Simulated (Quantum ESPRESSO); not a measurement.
The system is MgO (Periclase), space group Fm-3m.

It takes space group Fm-3m (No. 225, cubic). Conventional cell: a = 4.255 Å, b = 4.255 Å, c = 4.255 Å, α = 90.00°, β = 90.00°, γ = 90.00°. Nearest to Mg lie 6 O at 2.13 Å. Nearest to O lie 6 Mg at 2.13 Å. Farther neighbours and most contacts between anions are not listed.

```
Mg O
1.0
    -2.12754    0.00000    2.12754
     0.00000    2.12754    2.12754
    -2.12754    2.12754    0.00000
Mg O
1 1
Direct
  0.00000 0.00000 0.00000
  0.50000 0.50000 0.50000
```

Level of theory: DFT PBE, scalar-relativistic, plane waves, GBRV ultrasoft pseudopotentials, in Quantum ESPRESSO 7.5. Settings: cutoff 55 Ry, 12×12×12 k-mesh, fixed occupations, acoustic sum rule “simple”.

Degenerate modes summed, no LO-TO term.

The database entry behind the starting cell differs from later determinations by our own check (about 0.1 % long), so it need not match the best structure at ambient conditions.

Q: What does the calculation give for the infrared spectrum?

2 atoms give 3 optical modes at Γ; symmetry groups them and decides which can show, and 1 distinct line is stronger than 1 % of the strongest. The crystal has an inversion centre, so only odd (u) modes absorb infrared light. The strongest infrared line lies at 366 cm⁻¹ (T1u).

Infrared lines, with heights relative to the strongest:

```csv
position (cm⁻¹),lines merged,label,"IR intensity, relative"
366,3,T1u,100
```

Wall times in the study that this comes from, which may hold more runs than are used here (PBE, MgO, 2 atoms, k-mesh 12×12×12, cutoff 55 Ry), on shared hosts:

| program | run | hardware | wall time |
| --- | --- | --- | --- |
| Quantum ESPRESSO's pw.x | SCF | 4 MPI ranks of Intel Xeon Gold 6455B (Sapphire Rapids) | 3.6 s |
| Quantum ESPRESSO's ph.x | phonons by linear response | 4 MPI ranks of Intel Xeon Gold 6455B (Sapphire Rapids) | 45 s |
| Quantum ESPRESSO's dynmat.x | zone-centre modes, IR and Raman | 1 thread of Intel Xeon Gold 6455B (Sapphire Rapids) | 0.72 s |

Each time is that of one step. Some steps read the files of earlier runs, which need not all be listed here.

[Host names and launcher messages were left out of these logs when they were recorded.]

[Logs are printed without paths, hosts, clocks, repeated set-up lines and the standing remarks that a program may print on its own settings, such as how far it seeks lower states.]

[Hosts, paths, dates, database ids (printed as entryN), source tags and the programs' standing remarks are cut or masked in the printed files.]
